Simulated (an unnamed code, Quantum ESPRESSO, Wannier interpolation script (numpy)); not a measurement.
## Mn3SnN: Hall response at cheaper and tighter settings

Cheaper and tighter settings are run for Mn3SnN. Which results move, and what do they cost?

Main program and level: unnamed code; PBE, plane waves, spinors with spin–orbit coupling; Wannier interpolation.

Most raw output is cut from this account.

## Step 1: The structure

The structure is cubic, space group Pm-3m (No. 221). Conventional cell: a = 3.879 Å, b = 3.879 Å, c = 3.879 Å, α = 90.00°, β = 90.00°, γ = 90.00°. Nearest to Mn lie 2 N at 1.94 Å. Sn has 12 Mn at 2.74 Å nearest. Nearest to N lie 6 Mn at 1.94 Å. Farther neighbours and most contacts between anions are not listed.

The cell is taken from the Materials Project. The cell comes from a database of computed structures and need not be a phase that has been made.

## Step 2: The state with spin–orbit coupling, the unnamed code

Anomalous and spin Hall currents need spin–orbit coupling here, so the states are spinors from the start. The run fixes the density and the energy scale for the windows of the Wannier step. With the coupling on, the direction of the moments lowers the symmetry and decides which components may be finite. A path through the zone is solved too, as a test for the model.

Starting order: Gamma4g triangular.

input.yaml

```yaml
crystal:
  lattice:
    - [3.878941, 0.0, 0.0]
    - [0.0, 3.878941, 0.0]
    - [0.0, 0.0, 3.878941]
  atoms:
    - { symbol: Mn, position: [0.0, 0.5, 0.5], spin: 3.0, spin_axis: [-0.81649658, 0.40824829, 0.40824829] }
    - { symbol: Mn, position: [0.5, 0.5, 0.0], spin: 3.0, spin_axis: [0.40824829, 0.40824829, -0.81649658] }
    - { symbol: Mn, position: [0.5, 0.0, 0.5], spin: 3.0, spin_axis: [0.40824829, -0.81649658, 0.40824829] }
    - { symbol: Sn, position: [0.0, 0.0, 0.0] }
    - { symbol: "N", position: [0.5, 0.5, 0.5] }
kpoints:
  mp_grid: { grid: [5, 5, 5] }
  band_path:
    path:
      - [0.0, 0.0, 0.0]
      - [0.0, 0.5, 0.0]
      - [0.5, 0.5, 0.0]
      - [0.0, 0.0, 0.0]
      - [0.5, 0.5, 0.5]
      - [0.0, 0.5, 0.0]
    npoints: 15
scf:
  occupations: { method: fermi_dirac, width: 0.05 }
  n_extra_bands: 42
  max_iter: 120
hamiltonian:
  xc: pbe
  pseudopotentials: { kind: nc_fr }
magnetization:
  noncollinear: true
  spin_orbit: true
basis:
  ecutwfc: 910.0
output:
  write_bands: true
  eigenvalues: true
checkpoint:
  write: ck
```

Run with:

```bash
$ dft run input.yaml --threads 16 --pin off --max-ram 30720MiB --backend cpu --events-out ev --progress --plain --runs-dir out
```

Wall time 12 s (16 threads of Intel Xeon 6975P-C (Granite Rapids), shared host); peak memory 4.1 GiB.

Numbers from this step:

- Fermi energy: 18.79 eV
- magnetization: 0 μB

The run ends non-collinear, in the typed pattern.

The cutoff lies under the one recommended for these potentials, to save time; total energies need not be converged at it.

## Step 3: Wannier functions

The dense sums are done on a tight-binding model made from this coarse mesh. The frozen window covers the Fermi energy, where the model has to be best; the outer window reaches high to give the trial orbitals states to project on.

Trial orbitals: Mn 4s, Mn 4p, Mn 3d, Sn 5s, Sn 5p, N 2s and N 2p (70 spinor functions). The windows are counted from the Fermi energy of the run before: outer to 48.0 eV above it, frozen to 2.0 eV.

input.yaml, the sections that differ from step 2:

```yaml
kpoints:
  mp_grid: { grid: [5, 5, 5] }
checkpoint:
  read: ck
  post_process_only: true
output:
  wannier:
    kmesh: [3, 3, 3]
    projections:
      - { species: Mn, l: s, shell: 4 }
      - { species: Mn, l: p, shell: 4 }
      - { species: Mn, l: d, shell: 3 }
      - { species: Sn, l: s, shell: 5 }
      - { species: Sn, l: p, shell: 5 }
      - { species: "N", l: s, shell: 2 }
      - { species: "N", l: p, shell: 2 }
    seedname: w
    disentanglement:
      window: [1.08, 66.79]
      frozen_window: [1.08, 20.79]
      conv_tol: 1.0e-07
      mix: 1.0
    minimise: true
    conv_tol: 1.0e-05
    max_iter: 1500
    write_tb: true
    ahc: { kmesh: [12, 12, 12], sigma_tolerance_s_per_cm: 25.0 }
# crystal, scf, hamiltonian, magnetization, basis: as in step 2
```

Elapsed: 82 s, on 16 threads; peak memory 4.2 GiB.

Numbers from this step:

- gauge-invariant spread: 40.94 Å²
- total spread: 53.12 Å²
- line searches of the spread: 97
- subspace iterations: 51
- mean miss of frozen states between mesh points: 0.01135 eV

## Step 4: Sums over the zone

Now the model is summed over the zone. Several meshes show the convergence; the finer ones use the symmetry of the state to skip equivalent points.

A script picks the subspace from the projections, lowers the spread by a short descent, and takes spin and orbital operators from the orthonormalised projections. Pairs of states closer than 0.02 eV are damped in the spin and orbital sums (the key broadening serves the optics alone). Meshes are rounded to multiples of the Wannier mesh, and the results are averaged over the point group, which imposes its zeros and equalities. The tops of the windows are set anew from the energies on the Wannier mesh. The key l_leaves_out drops the listed p shells from the orbital operator. Vectors are given as (σ_yz, σ_zx, σ_xy). The axis is that of the majority spin, which the programs print as a positive magnetization (up less down electrons); the magnetic moment of electrons points against their spin, so papers that count along it give the other sign.

berry.in

```
seed = w
model = projections
fermi_energy = 18.78670
temperature = 300
threads = 16
electrons = 30
moments = -1.701 0.850 0.850  0.850 0.850 -1.701  0.850 -1.701 0.850  0.000 0.000 0.000  -0.000 -0.000 -0.000
meshes = 24 24 24  54 54 54  81 81 81
reduce_mesh = true
outer_window = 1.08 65.88
frozen_window = 1.08 20.79
subspace_iterations = 15
spread_steps = 150
start = atomic
l_leaves_out = 4 5 6  # p shells of the metals
broadening = 0.1
plane = -0.5 -0.0 -0.5  1 0 0  0 0 1
plane_points = 61
node_window = 0.2
node_mesh = 10
tight_binding_limit = true
bands_file = bands.tsv
path = 0 0 0  0 0.5 0  0.5 0.5 0  0 0 0  0.5 0.5 0.5  0 0.5 0
check_window = 1.5
```

Run with:

```bash
$ python berry.py berry.in
```

The job ended after 2.5 min (16 threads; peak memory 0.73 GiB).

The model follows the run's bands within 1.5 eV of the Fermi energy to 31 meV r.m.s. and 152 meV at worst, inside the 50 and 400 meV that were set as limits.

On the meshes from coarse to fine the Hall conductivity along the Hall vector at 300 K reads 696, 803 and 719 S/cm. The last step changes it by about 12 %, so the sum is not converged.

T = 300 K, mesh [81, 81, 81]. The anomalous Hall conductivity, yz = zx = xy by shift of the Fermi energy, zero at the neutral filling:

| shift of the Fermi energy (eV) | anomalous Hall conductivity, yz = zx = xy (S/cm) |
| --- | --- |
| -1.50 | 235 |
| -1.35 | 275 |
| -1.20 | -188 |
| -1.05 | -38.4 |
| -0.95 | -182 |
| -0.80 | -288 |
| -0.65 | -232 |
| -0.50 | -177 |
| -0.35 | -30.4 |
| -0.20 | -70.9 |
| -0.05 | 335 |
| 0.00 | 415 |
| 0.05 | 341 |
| 0.20 | 169 |
| 0.35 | -17.4 |
| 0.50 | -442 |
| 0.65 | -171 |
| 0.80 | -372 |
| 0.95 | -239 |
| 1.05 | -347 |
| 1.20 | -460 |
| 1.35 | 55.5 |
| 1.50 | -353 |

## Step 5: SCF on spinors, the unnamed code

The chain is run anew with the cutoff, the self-consistent mesh, the Wannier mesh and the top of the frozen window raised together, so their effects aren't told apart.

Starting order: Gamma4g triangular.

input.yaml, the sections that differ from step 3:

```yaml
kpoints:
  mp_grid: { grid: [6, 6, 6] }
  band_path:
    path:
      - [0.0, 0.0, 0.0]
      - [0.0, 0.5, 0.0]
      - [0.5, 0.5, 0.0]
      - [0.0, 0.0, 0.0]
      - [0.5, 0.5, 0.5]
      - [0.0, 0.5, 0.0]
    npoints: 15
basis:
  ecutwfc: 1040.0
output:
  write_bands: true
  eigenvalues: true
checkpoint:
  write: ck
# crystal, scf, hamiltonian, magnetization: as in step 3
```

Run with:

```bash
$ dft run input.yaml --threads 16 --pin off --max-ram 30720MiB --backend cpu --events-out ev --progress --plain --runs-dir out
```

Run time: 23 s. Hardware: 16 threads; peak memory 5 GiB.

Numbers from this step:

```yaml
fermi_energy: 18.79 eV
magnetization: 0 μB
```

The run ends non-collinear, in the typed pattern.

Against the run before, the free energy moves by -315 meV an atom.

## Step 6: Overlaps and projections

The Wannier step is made anew for this run.

Trial orbitals: Mn 4s, Mn 4p, Mn 3d, Sn 5s, Sn 5p, N 2s and N 2p (70 spinor functions). The windows are counted from the Fermi energy of the run before: outer to 48.0 eV above it, frozen to 3.0 eV.

input.yaml, the sections that differ from step 5:

```yaml
kpoints:
  mp_grid: { grid: [6, 6, 6] }
checkpoint:
  read: ck
  post_process_only: true
output:
  wannier:
    kmesh: [4, 4, 4]
    projections:
      - { species: Mn, l: s, shell: 4 }
      - { species: Mn, l: p, shell: 4 }
      - { species: Mn, l: d, shell: 3 }
      - { species: Sn, l: s, shell: 5 }
      - { species: Sn, l: p, shell: 5 }
      - { species: "N", l: s, shell: 2 }
      - { species: "N", l: p, shell: 2 }
    seedname: w
    disentanglement:
      window: [1.07, 66.79]
      frozen_window: [1.07, 21.79]
      conv_tol: 1.0e-07
      mix: 1.0
    minimise: true
    conv_tol: 1.0e-05
    max_iter: 1500
    write_tb: true
    ahc: { kmesh: [12, 12, 12], sigma_tolerance_s_per_cm: 50.0 }
# crystal, scf, hamiltonian, magnetization, basis: as in step 5
```

Elapsed: 88 s, on 16 threads; peak memory 9.1 GiB.

Read from the output:

* gauge-invariant spread: 43.06 Å²
* total spread: 55.60 Å²
* line searches of the spread: 119
* subspace iterations: 73
* mean miss of frozen states between mesh points: 0.008706 eV

The run warns that some states missed the solver's threshold; the test on the path below shows whether that reached the model.

## Step 7: Sums over the zone

The script again builds its own model from the overlaps and sums it.

berry.in

```
seed = w
model = projections
fermi_energy = 18.78913
temperature = 300
threads = 16
electrons = 30
moments = -1.696 0.848 0.848  0.848 0.848 -1.696  0.848 -1.696 0.848  0.000 0.000 0.000  -0.000 -0.000 -0.000
meshes = 24 24 24  52 52 52  80 80 80
reduce_mesh = true
outer_window = 1.07 65.90
frozen_window = 1.07 21.79
subspace_iterations = 15
spread_steps = 150
start = atomic
l_leaves_out = 4 5 6  # p shells of the metals
broadening = 0.05
plane = -0.5 -0.5 -0.0  1 0 0  0 1 0
plane_points = 61
node_window = 0.2
node_mesh = 10
tight_binding_limit = true
bands_file = bands.tsv
path = 0 0 0  0 0.5 0  0.5 0.5 0  0 0 0  0.5 0.5 0.5  0 0.5 0
check_window = 1.5
```

Run with:

```bash
$ python berry.py berry.in
```

It took 2.3 min on 16 threads; peak memory 1.2 GiB.

The model follows the run's bands within 1.5 eV of the Fermi energy to 8.1 meV r.m.s. and 67 meV at worst, inside the 50 and 400 meV that were set as limits.

On the meshes from coarse to fine the Hall conductivity along the Hall vector at 300 K reads 444, 720 and 556 S/cm. The last step changes it by about 29 %, so the sum is not converged.

## Step 8: The state with spin–orbit coupling, the unnamed code

Starting order: Gamma4g triangular.

input.yaml, the sections that differ from step 6:

```yaml
kpoints:
  mp_grid: { grid: [7, 7, 7] }
  band_path:
    path:
      - [0.0, 0.0, 0.0]
      - [0.0, 0.5, 0.0]
      - [0.5, 0.5, 0.0]
      - [0.0, 0.0, 0.0]
      - [0.5, 0.5, 0.5]
      - [0.0, 0.5, 0.0]
    npoints: 15
basis:
  ecutwfc: 1310.0
output:
  write_bands: true
  eigenvalues: true
checkpoint:
  write: ck
# crystal, scf, hamiltonian, magnetization: as in step 6
```

Run with:

```bash
$ dft run input.yaml --threads 16 --pin off --max-ram 30720MiB --backend cpu --events-out ev --progress --plain --runs-dir out
```

Elapsed: 31 s, on 16 threads; peak memory 6.6 GiB; 7.8 min of CPU time.

Read from the output:

- Fermi energy: 18.78 eV
- magnetization: 0 μB

The run ends non-collinear, in the typed pattern.

Against the run before, the free energy moves by -57 meV an atom.

## Step 9: Overlaps and projections

Trial orbitals: Mn 4s, Mn 4p, Mn 3d, Sn 5s, Sn 5p, N 2s and N 2p (70 spinor functions). The windows are counted from the Fermi energy of the run before: outer to 48.0 eV above it, frozen to 4.0 eV.

input.yaml, the sections that differ from step 8:

```yaml
kpoints:
  mp_grid: { grid: [7, 7, 7] }
checkpoint:
  read: ck
  post_process_only: true
output:
  wannier:
    kmesh: [5, 5, 5]
    projections:
      - { species: Mn, l: s, shell: 4 }
      - { species: Mn, l: p, shell: 4 }
      - { species: Mn, l: d, shell: 3 }
      - { species: Sn, l: s, shell: 5 }
      - { species: Sn, l: p, shell: 5 }
      - { species: "N", l: s, shell: 2 }
      - { species: "N", l: p, shell: 2 }
    seedname: w
    disentanglement:
      window: [1.07, 66.78]
      frozen_window: [1.07, 22.78]
      conv_tol: 1.0e-07
      mix: 1.0
    minimise: true
    conv_tol: 1.0e-05
    max_iter: 1500
    write_tb: true
    ahc: { kmesh: [10, 10, 10], sigma_tolerance_s_per_cm: 50.0 }
# crystal, scf, hamiltonian, magnetization, basis: as in step 8
```

It took 2 min on 16 threads; peak memory 12 GiB.

Read from the output:

| Property | Result |
| --- | --- |
| gauge-invariant spread | 44.63 Å² |
| total spread | 57.62 Å² |
| line searches of the spread | 89 |
| subspace iterations | 99 |
| mean miss of frozen states between mesh points | 0.003645 eV |

The run warns that some states missed the solver's threshold; the test on the path below shows whether that reached the model.

## Step 10: Sums over the zone

berry.in

```
seed = w
model = projections
fermi_energy = 18.78474
temperature = 300
threads = 16
electrons = 30
moments = -1.694 0.847 0.847  0.847 0.847 -1.694  0.847 -1.694 0.847  0.000 0.000 0.000  -0.000 -0.000 -0.000
meshes = 25 25 25  55 55 55  80 80 80
reduce_mesh = true
outer_window = 1.07 65.90
frozen_window = 1.07 22.78
subspace_iterations = 15
spread_steps = 150
start = atomic
l_leaves_out = 4 5 6  # p shells of the metals
broadening = 0.1
plane = -0.5 -0.0 -0.5  1 0 0  0 0 1
plane_points = 61
node_window = 0.2
node_mesh = 10
tight_binding_limit = true
bands_file = bands.tsv
path = 0 0 0  0 0.5 0  0.5 0.5 0  0 0 0  0.5 0.5 0.5  0 0.5 0
check_window = 1.5
```

Run with:

```bash
$ python berry.py berry.in
```

Wall time 3.7 min (16 threads); peak memory 2.4 GiB; 24 min of CPU time.

The model follows the run's bands within 1.5 eV of the Fermi energy to 3.0 meV r.m.s. and 29 meV at worst, inside the 50 and 400 meV that were set as limits.

On the meshes from coarse to fine the Hall conductivity along the Hall vector at 300 K reads 540, 644 and 604 S/cm. The last step changes it by about 6 %.

## Step 11: The runs together

| run | Hall conductivity along the Hall vector (S/cm) | miss along the path near the Fermi energy, r.m.s. (eV) | core-minutes |
| --- | --- | --- | --- |
| 910 eV, SCF 5×5×5, Wannier 3×3×3 | 719 | 0.0315 | 65 |
| 1040 eV, SCF 6×6×6, Wannier 4×4×4 | 556 | 0.00812 | 67 |
| 1310 eV, SCF 7×7×7, Wannier 5×5×5 | 604 | 0.00303 | 99 |

The runs together, line yz. Table of anomalous Hall conductivity, yz by shift of the Fermi energy, zero at the neutral filling:

| shift of the Fermi energy (eV) | 910 eV, SCF 5×5×5, Wannier 3×3×3 (S/cm) | 1040 eV, SCF 6×6×6, Wannier 4×4×4 (S/cm) | 1310 eV, SCF 7×7×7, Wannier 5×5×5 (S/cm) |
| --- | --- | --- | --- |
| -1.50 | 235 | 151 | 110 |
| -1.40 | 320 | 422 | 414 |
| -1.30 | 149 | 262 | 267 |
| -1.20 | -188 | -87.9 | -62.7 |
| -1.10 | -228 | -188 | -226 |
| -1.00 | -14.6 | -89.7 | -138 |
| -0.90 | -268 | -313 | -313 |
| -0.80 | -288 | -314 | -319 |
| -0.65 | -232 | -259 | -268 |
| -0.55 | -203 | -218 | -215 |
| -0.45 | -119 | -130 | -139 |
| -0.35 | -30.4 | -40.5 | -48.7 |
| -0.25 | -11.7 | 1.5 | -5.7 |
| -0.15 | -16.6 | 25.2 | 25.5 |
| -0.05 | 335 | 231 | 252 |
| 0.00 | 415 | 321 | 349 |
| 0.05 | 341 | 264 | 302 |
| 0.15 | 197 | 145 | 138 |
| 0.25 | 180 | 255 | 227 |
| 0.35 | -17.4 | -33.9 | -23.2 |
| 0.45 | -514 | -535 | -523 |
| 0.55 | -316 | -220 | -223 |
| 0.65 | -171 | -138 | -126 |
| 0.80 | -372 | -429 | -412 |
| 0.90 | -238 | -160 | -122 |
| 1.00 | -280 | -362 | -313 |
| 1.10 | -417 | -440 | -470 |
| 1.20 | -460 | -424 | -469 |
| 1.30 | -148 | -115 | -101 |
| 1.40 | 64.7 | -152 | 29.5 |
| 1.50 | -353 | -315 | -318 |

## Step 12: Summary of results

```
Hall conductivity along the Hall vector, 910 eV, SCF 5×5×5, Wannier 3×3×3  : 719 S/cm, in doubt
Hall conductivity along the Hall vector, 1040 eV, SCF 6×6×6, Wannier 4×4×4 : 556 S/cm, in doubt
Hall conductivity along the Hall vector, 1310 eV, SCF 7×7×7, Wannier 5×5×5 : 604 S/cm
```

From the first to the last of the runs compared the Hall conductivity along the Hall vector goes from 719 to 604 S/cm, at 1.5 times the cost; the last two runs differ by about 48, less than the last mesh step of their own sums (164), so at the Fermi energy no effect of these settings is shown. In doubt for 910 eV, SCF 5×5×5, Wannier 3×3×3: the Hall value (not converged in the mesh). In doubt for 1040 eV, SCF 6×6×6, Wannier 4×4×4: the Hall value (not converged in the mesh). The net moment goes 0.00 → 0.00 → 0.00 μB, and the miss along the path 31 → 8.1 → 3.0 meV. Only the intrinsic part is computed; wherever there are carriers, scattering adds side-jump and skew parts of either sign. The typed magnetic state was kept; it was not shown to be the lowest, and a real sample may order otherwise. The cell comes from a database of computed structures and need not be a phase that has been made.

[Logs and program files are shortened in this print: banners, set-up blocks, solver, clock and traceback lines can be left out without a mark of their own.]

[Logs are printed without paths, hosts, clocks, repeated set-up lines and the standing remarks that a program may print on its own settings, such as how far it seeks lower states.]

[Hosts, paths, dates, database ids (printed as entryN), source tags and the programs' standing remarks are cut or masked in the printed files.]

[Where a cell is said to come from a database of computed structures, the database is the Materials Project.]

[Lattice constants of own cells that a recipe calls measured were typed without a cited source.]

[This study's Quantum ESPRESSO runs used version 7.5.]
